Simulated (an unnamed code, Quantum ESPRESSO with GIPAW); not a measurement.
# 29Si and 17O NMR of SiO2 (Cristobalite), calculated

The task is to compute the NMR parameters of SiO2 (Cristobalite) site by site.

Main program and level: Quantum ESPRESSO with GIPAW 8.0dev (patched build); DFT, PBEsol, plane-wave PAW (pslibrary 1.0.0 recipes), scalar-relativistic, GIPAW; a patched development version of the program.

## Step 1: The structure

The structure is tetragonal, space group P4_12_12 (No. 92). Conventional cell: a = 4.982 Å, b = 4.982 Å, c = 6.963 Å, α = 90.00°, β = 90.00°, γ = 90.00°. Nearest to Si lie 4 O at 1.62 Å. Nearest to O lie 2 Si at 1.62 Å. Farther neighbours and most contacts between anions are not listed.

The cell is an entry of the Crystallography Open Database; it need not be the form that is stable at ambient conditions.

This structure had its atoms relaxed beforehand (DFT, PBEsol, plane-wave PAW (pslibrary 1.0.0 recipes), Quantum ESPRESSO with GIPAW), starting from the database entry, since shieldings follow bond lengths closely.

## Step 2: Ground state

First the ground state. The response equations take the occupied wavefunctions as exact, so conv_thr is set much tighter than for an energy. No empty states are asked for: the response is solved without them. The mesh has a spacing of 0.32 Å⁻¹ at most. The PAW files were made with ld1.x from the pslibrary 1.0.0 recipes, with GIPAW reconstruction switched on.

The input, scf.in:

```
&control
  calculation = 'scf'
  prefix = 'x'
  outdir = './tmp/'
  pseudo_dir = './'
/
&system
  ibrav = 0
  nat = 12
  ntyp = 2
  ecutwfc = 55
  ecutrho = 330
  nbnd = 32
/
&electrons
  conv_thr = 1.0d-10
  mixing_beta = 0.7
  electron_maxstep = 100
/
ATOMIC_SPECIES
  Si 28.085 Si.pbesol-n-kjpaw_psl.1.0.0-gipaw.UPF
  O 15.999 O.pbesol-n-kjpaw_psl.1.0.0-gipaw.UPF
CELL_PARAMETERS angstrom
  4.98200000 0.00000000 0.00000000
  0.00000000 4.98200000 0.00000000
  0.00000000 0.00000000 6.96300000
ATOMIC_POSITIONS crystal
  Si 0.80265192 0.19734808 0.75000000
  Si 0.69734808 0.69734808 0.50000000
  Si 0.19734808 0.80265192 0.25000000
  Si 0.30265192 0.30265192 -0.00000000
  O 0.11090152 0.23807422 0.81785139
  O 0.26192578 0.61090152 0.06785139
  O 0.88909848 0.76192578 0.31785139
  O 0.73807422 0.38909848 0.56785139
  O 0.61090152 0.26192578 0.93214861
  O 0.76192578 0.88909848 0.68214861
  O 0.38909848 0.73807422 0.43214861
  O 0.23807422 0.11090152 0.18214861
K_POINTS automatic
  4 4 3 1 1 1
```

Launch:

```
> mpirun -np 4 pw.x -nk 4 -in scf.in > scf.out
```

Output:

```text
using ibrav=0 with symmetry is DISCOURAGED, use correct ibrav instead

     bravais-lattice index     =            0
     lattice parameter (alat)  =       9.4146  a.u.
     unit-cell volume          =    1166.2736 (a.u.)^3
     number of atoms/cell      =           12
     number of atomic types    =            2
     number of electrons       =        64.00
     number of Kohn-Sham states=           32
     kinetic-energy cutoff     =      55.0000  Ry
     charge density cutoff     =     330.0000  Ry
     scf convergence threshold =      1.0E-10
     mixing beta               =       0.7000
     number of iterations used =            8  plain     mixing
     Exchange-correlation= SLA-PW-PSX-PSC
                           (   1   4  10   8   0   0   0)
[...]
Si                4.00    28.08500     Si( 1.00)
     O                 6.00    15.99900     O ( 1.00)

      8 Sym. Ops. (no inversion) found ( 6 have fractional translation)
[...]
number of k points=     6
[...]
Dense  grid:   118037 G-vectors     FFT dimensions: (  60,  60,  80)

     Smooth grid:    64307 G-vectors     FFT dimensions: (  48,  48,  64)

     Check: negative core charge=   -0.000003

     Initial potential from superposition of free atoms

     starting charge      63.9978, renormalised to      64.0000
     Starting wfcs are   48 randomized atomic wfcs

     Self-consistent Calculation

     iteration #  1     ecut=    55.00 Ry     beta= 0.70
     Davidson diagonalization with overlap
     ethr =  1.00E-02,  avg # of iterations =  2.0

     total energy              =    -510.45775310 Ry
     estimated scf accuracy    <       3.76225377 Ry

     iteration #  2     ecut=    55.00 Ry     beta= 0.70
     Davidson diagonalization with overlap
     ethr =  5.88E-03,  avg # of iterations =  6.8

     total energy              =    -512.85991311 Ry
     estimated scf accuracy    <       1.52023274 Ry

     iteration #  3     ecut=    55.00 Ry     beta= 0.70
     Davidson diagonalization with overlap
     ethr =  2.38E-03,  avg # of iterations =  2.3

     total energy              =    -512.78836549 Ry
     estimated scf accuracy    <       0.44477574 Ry

[...]
total energy              =    -513.18881767 Ry
[...]
iteration # 48     ecut=    55.00 Ry     beta= 0.70
     Davidson diagonalization with overlap
     ethr =  3.53E-13,  avg # of iterations = 25.5

     total energy              =    -513.18881768 Ry
     estimated scf accuracy    <          6.6E-10 Ry

     iteration # 49     ecut=    55.00 Ry     beta= 0.70
     Davidson diagonalization with overlap
     ethr =  3.53E-13,  avg # of iterations =  5.2

     End of self-consistent calculation
     [one-electron energies left out]

!    total energy              =    -513.18881768 Ry
     total all-electron energy =     -3517.615794 Ry
     estimated scf accuracy    <          2.9E-11 Ry

     The total energy is the sum of the following terms:
     one-electron contribution =    -174.43205376 Ry
     hartree contribution      =     120.30858883 Ry
     xc contribution           =     -84.77263141 Ry
     ewald contribution        =    -162.71792314 Ry
     one-center paw contrib.   =    -211.57479820 Ry

     convergence has been achieved in  49 iterations
[...]
JOB DONE.
```

Elapsed: 2.2 min, on 4 MPI ranks of Arm Neoverse V1, shared host; peak memory 0.95 GiB; 8.9 min of CPU time.

It converged in 49 cycles to an estimated accuracy of 3e-11 Ry, on 6 irreducible k-points.

## Step 3: GIPAW: job nmr

A uniform field breaks periodicity, so gipaw.x applies it as a wave of small q and takes the limit. It solves for the first-order states, builds the induced current and gets the field at each nucleus by Biot–Savart; the PAW spheres add what the smooth waves miss near the nuclei. pawproj makes the reconstruction use the PAW data sets' own projectors.

The input, nmr.in:

```
&inputgipaw
  job = 'nmr'
  prefix = 'x'
  tmp_dir = './tmp/'
  restart_mode = 'from_scratch'
  verbosity = 'low'
  q_gipaw = 0.01
  spline_ps = .true.
  conv_threshold = 1.0d-11
  use_nmr_macroscopic_shape = .false.
  pawproj(1) = .true.
  pawproj(2) = .true.
/
```

Launch:

```
> mpirun -np 4 gipaw.x -in nmr.in > nmr.out
```

Output:

```text
[banner, memory and clock lines left out]
[a note of our patched build left out]

     Parallelizing q-star over 1 images

     IMPORTANT: XC functional enforced from input :
     Exchange-correlation= PBESOL
                           (   1   4  10   8   0   0   0)
     Any further DFT definition will be discarded
     Please, verify this is what you really want

     Check: negative core charge=   -0.000003
[...]
alpha_pv=     38.2853 eV

     spline_ps is .false., expect some extrapolation errors

     q-space interpolation up to    66.00 Rydberg

     GIPAW job: nmr
     NMR macroscopic correction: no
[...]
Computing the magnetic susceptibility     isolve=0    ethr=  0.1000E-10
     Starting from scratch
     k-point #    1 of     6      pool #  1    cpu time:       1.2
[...]
End of magnetic susceptibility calculation

     f-sum rule (1st term):
           -60.2900          0.0000          0.0000
             0.0000        -60.2900          0.0000
             0.0000          0.0000        -60.2940

     f-sum rule (2nd term):
            -1.3851          0.0000          0.0000
             0.0000         -1.3851          0.0000
             0.0000          0.0000         -1.3819

     f-sum rule (should be   -61.6726):
           -61.6752          0.0000          0.0000
             0.0000        -61.6752          0.0000
             0.0000          0.0000        -61.6759

[... susceptibilities left out ...]
     Contributions to the NMR chemical shifts: -------------------------------

     Macroscopic shape contribution in ppm:                    0.00
             0.0000          0.0000          0.0000
             0.0000          0.0000          0.0000
             0.0000          0.0000          0.0000

     Core contribution in ppm:

     Atom  1  Si  pos: (  0.802652  0.197348  1.048224)  core sigma:         836.91
     Atom  2  Si  pos: (  0.697348  0.697348  0.698816)  core sigma:         836.91
     Atom  3  Si  pos: (  0.197348  0.802652  0.349408)  core sigma:         836.91
     Atom  4  Si  pos: (  0.302652  0.302652  0.000000)  core sigma:         836.91
     Atom  5  O   pos: (  0.110902  0.238074  1.143055)  core sigma:         270.50
     Atom  6  O   pos: (  0.261926  0.610902  0.094831)  core sigma:         270.50
     Atom  7  O   pos: (  0.889098  0.761926  0.444239)  core sigma:         270.50
     Atom  8  O   pos: (  0.738074  0.389098  0.793647)  core sigma:         270.50
     Atom  9  O   pos: (  0.610902  0.261926  1.302800)  core sigma:         270.50
     Atom 10  O   pos: (  0.761926  0.889098  0.953392)  core sigma:         270.50
     Atom 11  O   pos: (  0.389098  0.738074  0.603984)  core sigma:         270.50
     Atom 12  O   pos: (  0.238074  0.110902  0.254577)  core sigma:         270.50

     Bare contribution in ppm:

     Atom  1  Si  pos: (  0.802652  0.197348  1.048224)  bare sigma:         -26.37
[...]
Atom  2  Si  pos: (  0.697348  0.697348  0.698816)  bare sigma:         -26.37
[...]
Atom  3  Si  pos: (  0.197348  0.802652  0.349408)  bare sigma:         -26.37
[...]
Atom  4  Si  pos: (  0.302652  0.302652  0.000000)  bare sigma:         -26.37
[...]
Atom  5  O   pos: (  0.110902  0.238074  1.143055)  bare sigma:          59.88
[...]
Atom  6  O   pos: (  0.261926  0.610902  0.094831)  bare sigma:          59.88
[...]
Atom  7  O   pos: (  0.889098  0.761926  0.444239)  bare sigma:          59.88
[...]
Atom  8  O   pos: (  0.738074  0.389098  0.793647)  bare sigma:          59.88
[...]
Atom  9  O   pos: (  0.610902  0.261926  1.302800)  bare sigma:          59.88
[...]
Atom 10  O   pos: (  0.761926  0.889098  0.953392)  bare sigma:          59.88
[...]
Atom 11  O   pos: (  0.389098  0.738074  0.603984)  bare sigma:          59.88
[...]
Atom 12  O   pos: (  0.238074  0.110902  0.254577)  bare sigma:          59.88
[...]
Diamagnetic contribution in ppm:

     Atom  1  Si  pos: (  0.802652  0.197348  1.048224)  dia sigma:           1.87
[...]
Atom  2  Si  pos: (  0.697348  0.697348  0.698816)  dia sigma:           1.87
[...]
Atom  3  Si  pos: (  0.197348  0.802652  0.349408)  dia sigma:           1.87
[...]
Atom  4  Si  pos: (  0.302652  0.302652  0.000000)  dia sigma:           1.87
[...]
Atom  5  O   pos: (  0.110902  0.238074  1.143055)  dia sigma:          18.49
[...]
Atom  6  O   pos: (  0.261926  0.610902  0.094831)  dia sigma:          18.49
[...]
Atom  7  O   pos: (  0.889098  0.761926  0.444239)  dia sigma:          18.49
[...]
Atom  8  O   pos: (  0.738074  0.389098  0.793647)  dia sigma:          18.49
[...]
Atom  9  O   pos: (  0.610902  0.261926  1.302800)  dia sigma:          18.49
[...]
Atom 10  O   pos: (  0.761926  0.889098  0.953392)  dia sigma:          18.49
[...]
Atom 11  O   pos: (  0.389098  0.738074  0.603984)  dia sigma:          18.49
[...]
Atom 12  O   pos: (  0.238074  0.110902  0.254577)  dia sigma:          18.49
[...]
Paramagnetic contribution in ppm:

     Atom  1  Si  pos: (  0.802652  0.197348  1.048224)  para sigma:        -382.27
[...]
Atom  2  Si  pos: (  0.697348  0.697348  0.698816)  para sigma:        -382.27
[...]
Atom  3  Si  pos: (  0.197348  0.802652  0.349408)  para sigma:        -382.27
[...]
Atom  4  Si  pos: (  0.302652  0.302652  0.000000)  para sigma:        -382.27
[...]
Atom  5  O   pos: (  0.110902  0.238074  1.143055)  para sigma:          64.34
[...]
Atom  6  O   pos: (  0.261926  0.610902  0.094831)  para sigma:          64.34
[...]
Atom  7  O   pos: (  0.889098  0.761926  0.444239)  para sigma:          64.34
[...]
Atom  8  O   pos: (  0.738074  0.389098  0.793647)  para sigma:          64.34
[...]
Atom  9  O   pos: (  0.610902  0.261926  1.302800)  para sigma:          64.34
[...]
Atom 10  O   pos: (  0.761926  0.889098  0.953392)  para sigma:          64.34
[...]
Atom 11  O   pos: (  0.389098  0.738074  0.603984)  para sigma:          64.34
[...]
Atom 12  O   pos: (  0.238074  0.110902  0.254577)  para sigma:          64.34
[...]
Paramagnetic US occ-occ contribution in ppm:

     Atom  1  Si  pos: (  0.802652  0.197348  1.048224)  para_oo sigma:          -3.54
[...]
Atom  2  Si  pos: (  0.697348  0.697348  0.698816)  para_oo sigma:          -3.54
[...]
Atom  3  Si  pos: (  0.197348  0.802652  0.349408)  para_oo sigma:          -3.54
[...]
Atom  4  Si  pos: (  0.302652  0.302652  0.000000)  para_oo sigma:          -3.54
[...]
Atom  5  O   pos: (  0.110902  0.238074  1.143055)  para_oo sigma:          -2.18
[...]
Atom  6  O   pos: (  0.261926  0.610902  0.094831)  para_oo sigma:          -2.18
[...]
Atom  7  O   pos: (  0.889098  0.761926  0.444239)  para_oo sigma:          -2.18
[...]
Atom  8  O   pos: (  0.738074  0.389098  0.793647)  para_oo sigma:          -2.18
[...]
Atom  9  O   pos: (  0.610902  0.261926  1.302800)  para_oo sigma:          -2.18
[...]
Atom 10  O   pos: (  0.761926  0.889098  0.953392)  para_oo sigma:          -2.18
[...]
Atom 11  O   pos: (  0.389098  0.738074  0.603984)  para_oo sigma:          -2.18
[...]
Atom 12  O   pos: (  0.238074  0.110902  0.254577)  para_oo sigma:          -2.18
[...]
Paramagnetic US L_R Q_R contribution in ppm:

     Atom  1  Si  pos: (  0.802652  0.197348  1.048224)  para_lq sigma:           2.08
[...]
Atom  2  Si  pos: (  0.697348  0.697348  0.698816)  para_lq sigma:           2.08
[...]
Atom  3  Si  pos: (  0.197348  0.802652  0.349408)  para_lq sigma:           2.08
[...]
Atom  4  Si  pos: (  0.302652  0.302652  0.000000)  para_lq sigma:           2.08
[...]
Atom  5  O   pos: (  0.110902  0.238074  1.143055)  para_lq sigma:        -202.71
[...]
Atom  6  O   pos: (  0.261926  0.610902  0.094831)  para_lq sigma:        -202.71
[...]
Atom  7  O   pos: (  0.889098  0.761926  0.444239)  para_lq sigma:        -202.71
[...]
Atom  8  O   pos: (  0.738074  0.389098  0.793647)  para_lq sigma:        -202.71
[...]
Atom  9  O   pos: (  0.610902  0.261926  1.302800)  para_lq sigma:        -202.71
[...]
Atom 10  O   pos: (  0.761926  0.889098  0.953392)  para_lq sigma:        -202.71
[...]
Atom 11  O   pos: (  0.389098  0.738074  0.603984)  para_lq sigma:        -202.71
[...]
Atom 12  O   pos: (  0.238074  0.110902  0.254577)  para_lq sigma:        -202.71
[...]
Total NMR chemical shifts in ppm: ---------------------------------------
     (adopting the Simpson convention for anisotropy and asymmetry)-----------

     Atom  1  Si  pos: (  0.802652  0.197348  1.048224)  Total sigma:         428.68
           431.4754          1.3291         -9.8321
             1.3291        431.4754         -9.8321
            11.1963         11.1963        423.0837

     Si      1    anisotropy:     -8.53    eta:    0.4839
[...]
Atom  2  Si  pos: (  0.697348  0.697348  0.698816)  Total sigma:         428.68
[... its tensor is left out ...]
     Atom  3  Si  pos: (  0.197348  0.802652  0.349408)  Total sigma:         428.68
[... its tensor is left out ...]
     Atom  4  Si  pos: (  0.302652  0.302652  0.000000)  Total sigma:         428.68
[... its tensor is left out ...]
     Atom  5  O   pos: (  0.110902  0.238074  1.143055)  Total sigma:         208.33
           238.5700         11.2548         37.8432
            10.1679        178.7736          7.4897
            38.1532          8.1448        207.6516

     O       5    anisotropy:     86.72    eta:    0.0937
[...]
Atom  6  O   pos: (  0.261926  0.610902  0.094831)  Total sigma:         208.33
[... its tensor is left out ...]
     Atom  7  O   pos: (  0.889098  0.761926  0.444239)  Total sigma:         208.33
[... its tensor is left out ...]
     Atom  8  O   pos: (  0.738074  0.389098  0.793647)  Total sigma:         208.33
[... its tensor is left out ...]
     Atom  9  O   pos: (  0.610902  0.261926  1.302800)  Total sigma:         208.33
[... its tensor is left out ...]
     Atom 10  O   pos: (  0.761926  0.889098  0.953392)  Total sigma:         208.33
[... its tensor is left out ...]
     Atom 11  O   pos: (  0.389098  0.738074  0.603984)  Total sigma:         208.33
[... its tensor is left out ...]
     Atom 12  O   pos: (  0.238074  0.110902  0.254577)  Total sigma:         208.33
[... its tensor is left out ...]
```

The job ended after 4.8 min (4 MPI ranks; peak memory 0.53 GiB; 19 min of CPU time).

The f-sum rule is met to 0.0033 of 61.7 (0.005 %). Converged shieldings require that this miss be small, but a small miss does not prove them.

From the symmetric part of each tensor, with principal values σ11 ≤ σ22 ≤ σ33: σ_iso is their mean, the span is σ33 − σ11 and the skew 3(σ_iso − σ22)/span. (gipaw.x prints an anisotropy in another convention.)

```csv
site,atom no.,atoms in cell,σ_iso (ppm),span (ppm),skew
Si,1,4,428.7,9.9,-0.44
O,5,8,208.3,89.4,0.88
```

The macroscopic shape term is switched off. For a spherical sample the valence susceptibility of this run would add about 7 ppm to every site, a rough estimate, since the susceptibility converges slowly and lacks part of the PAW terms. Differences within the crystal don't depend on it, but shieldings of different compounds can't be compared to better than a few ppm without it.

In this run the largest span is that of O (site symmetry 1), with principal values 176.7, 182.1 and 266.1 ppm.

(Part 1 of 2 ends here.)

[Banner, clock, file and message-heading lines were taken out of the pw.x and gipaw.x logs.]

[Logs are printed without paths, hosts, clocks, repeated set-up lines and the standing remarks that a program may print on its own settings, such as how far it seeks lower states.]

[Hosts, paths, dates, database ids (printed as entryN), source tags and the programs' standing remarks are cut or masked in the printed files.]

[Where no reference line passes its bar on scatter, no shift is given, so a measured shift of this compound may stand uncompared.]
